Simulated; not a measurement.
**TlNiF3: exchange against strain, a fit and a prediction**

One exchange coupling of TlNiF3 was computed for several values of isotropic strain. Fit a simple law to all rows but one, and predict the row left out.

Program: an electronic-structure code. Level of theory: LDA with U = 6 eV on Ni d; plane-wave spin-polarised DFT, collinear, default PAW files, exchange couplings from one run's states. Results are calculated unless marked as measured.

### Step 1. Set-up

It takes space group Pm-3m (No. 221, cubic). The conventional cell has a = 4.087 Å, b = 4.087 Å, c = 4.087 Å, α = 90.00°, β = 90.00°, γ = 90.00°. Nearest to Tl lie 12 F at 2.89 Å. Ni has 6 F at 2.04 Å nearest. Nearest to F lie 2 Ni at 2.04 Å. Farther neighbours and most contacts between anions are not listed.

### Step 2. The reference run

Contents of input.yaml:

```yaml
crystal:
  lattice:
    - [8.1747150466, 0.0, 0.0]
    - [4.0873575233, 4.0873575233, 0.0]
    - [4.0873575233, 0.0, 4.0873575233]
  atoms:
    - { symbol: Tl, position: [0.75, 0.5, 0.5] }
    - { symbol: Tl, position: [0.25, 0.5, 0.5] }
    - { symbol: Ni, position: [0.0, 0.0, 0.0], spin: 1.7 }
    - { symbol: Ni, position: [0.5, 0.0, 0.0], spin: -1.7 }
    - { symbol: F, position: [0.25, 0.0, 0.0] }
    - { symbol: F, position: [0.75, 0.0, 0.0] }
    - { symbol: F, position: [0.75, 0.5, 0.0] }
    - { symbol: F, position: [0.25, 0.5, 0.0] }
    - { symbol: F, position: [0.75, 0.0, 0.5] }
    - { symbol: F, position: [0.25, 0.0, 0.5] }
magnetization:
  spin_polarized: true
kpoints:
  mp_grid: { grid: [4, 8, 8] }
  band_path:
    path:
      - [0.0, 0.0, 0.0]
      - [0.0, 0.5, 0.0]
      - [0.25, 0.625, 0.25]
      - [0.75, 0.75, 0.375]
      - [0.0, 0.0, 0.0]
      - [0.5, 0.5, 0.5]
      - [0.5, 0.75, 0.25]
    npoints: 11
hamiltonian:
  xc: lda
  hubbard:
    sites: [{ species: Ni, l: d, u_eff: 6.0, starting_ns: occupation_matrices }]
    projectors: ortho-atomic
scf:
  occupations: { method: fermi_dirac, width: 0.05 }
  lower_state_search: "off"
output:
  write_bands: true
  eigenstates:
    nscf_kmesh: { grid: [4, 8, 8] }
    top_band: c104
    exchange_couplings: { magnetic: [{ species: Ni }] }
checkpoint:
  read: ground.run
```

The run is started by

```sh
dft run input.yaml --threads 4 --pin off --max-ram 8192MiB --backend cpu --events-out ev --progress --plain --runs-dir out
```

Numbers of over 12 decimals in the logs are rounded to 6 here.

What it wrote:

```text
[...]
k-point 0 ↑: bands = [... 48 lower, 4.4628, 4.4628, 4.4628, 4.6999, 9.8682, 9.8682, 12.5194, 13.4394, ... 9 higher]
  k-point 1 ↑: bands = [... 48 lower, 4.4245, 4.4686, 4.5789, 5.0801, 9.7912, 9.8683, 12.4897, 13.1070, ... 9 higher]
  k-point 2 ↑: bands = [... 48 lower, 4.4701, 4.4834, 5.2616, 5.7199, 9.6015, 9.8687, 11.9146, 12.5210, ... 9 higher]
  k-point 18 ↓: bands = [... 48 lower, 4.6593, 4.6593, 6.0408, 6.0712, 9.6809, 9.6809, 11.7907, 11.8323, ... 9 higher]
Occupation matrices written to <dir>
[key lines of the parts left out:]
SCF converged after 14 iterations
Magnetization: 0.0000 μB (52.0000 up, 52.0000 down)
Free energy (F): -38600.050162 eV
Fermi energy:    7.874705 eV
```

It took 4.3 min on 4 threads of Arm Neoverse V1, shared host; peak memory 2.1 GiB.

The state is antiferromagnetic, the couplings are taken by the formula for constrained moments, and E = −Σ J_ij e_i·e_j over ordered pairs of unit vectors. The series follows the Ni–Ni pairs at 4.09 Å that are the strongest in this run. The other runs scale the cell and the atoms with it by 1 + ε, without relaxing, and converge the same order anew.

### Step 3. The series

| strain ε (%) | J (meV) | mean-field temperature (K) | largest moment (μB) | cheapest rotation on the mesh | gap |
| --- | --- | --- | --- | --- | --- |
| -4 | -7.923 | 360 | 1.68 | not negative | open |
| -2 | -6.539 | 297 | 1.70 | not negative | open |
| 0 | -5.409 | 245 | 1.72 | not negative | open |
| +2 | ? | ? | ? | ? | ? |
| +4 | -3.739 | 168 | 1.75 | not negative | open |

The cheapest rotation is the lowest energy of a small turn of the moments; a negative one marks a state that is not the lowest by its couplings. Wanted: J at strain ε = +2 %.

### Step 4. The fit

J is a net of several terms, and no law is assured; as a first guess try a power of the distance, |J| ∝ d^(−n), a straight line of ln|J| against ln(1 + ε): ln|J| = a + b ln(1 + ε), with n = −b.

| x = ln(1 + ε) | y = ln\|J\| | x − x̄ | y − ȳ | fit |
| --- | --- | --- | --- | --- |
| -0.04082 | 2.070 | -0.0354 | 0.331 | 2.071 |
| -0.02020 | 1.878 | -0.0148 | 0.139 | 1.877 |
| 0 | 1.688 | 0.00545 | -0.0505 | 1.687 |
| 0.03922 | 1.319 | 0.0447 | -0.420 | 1.319 |

With x̄ = -0.005451 and ȳ = 1.739, least squares gives b = Σ(x − x̄)(y − ȳ)/Σ(x − x̄)² = -9.386 and a = ȳ − b x̄ = 1.687. At x = 0.01980 the line gives y = 1.502, so J = -4.49 meV.

### Step 5. Outcome

```yaml
j_predicted_by_the_fit: -4.49 meV
j_of_the_withheld_run: -4.49 meV
mean_field_temperature_of_the_withheld_run: 203 K
largest_moment_of_the_withheld_run: 1.74 μB
its_cheapest_rotation_and_gap: not negative, open
```

The fit predicts -4.49 meV, and the withheld run gave -4.49 meV: a miss of under 1 %. The line holds the rows used within 1 % of J. The mean exponent is n = 9.4; between neighbouring rows it runs from 9.3 to 9.4.

To bear in mind: Computed site moments are counted inside spheres whose size follows the cell. Atoms were strained with the cell and not relaxed. Temperatures are mean-field values for classical spins, which lie above the model's own transition. Against total energies, these couplings put the other orders at 20 meV («antiferro q=(0,1/2,1/2) +−», self-consistent 21), 42 meV («antiferro q=(0,0,1/2) +−», self-consistent 44) and 65 meV («ferro +», self-consistent 69) a magnetic atom above «antiferro q=(1/2,1/2,1/2) +−» (free energies at a smearing of 0.05 eV; pairs out to 10.0 Å, the last 1 Å of which moves the sums by up to 0.048 meV; q in fractions of the reciprocal vectors of the smallest cell). The cell is a computed entry of a database, at its computed volume; whether it is the phase that this substance takes at low temperature was not checked, so the results belong to this structure alone. The program's own search for lower states was off in the run that this rests on.

[Logs and program files are shortened in this print: banners, set-up blocks, solver, clock and traceback lines can be left out without a mark of their own.]

[Logs are printed without paths, hosts, clocks, repeated set-up lines and the standing remarks that a program may print on its own settings, such as how far it seeks lower states.]

[Hosts, paths, dates, database ids (printed as entryN), source tags and the programs' standing remarks are cut or masked in the printed files.]

[Where a cell is said to come from a database of computed structures, the database is the Materials Project.]
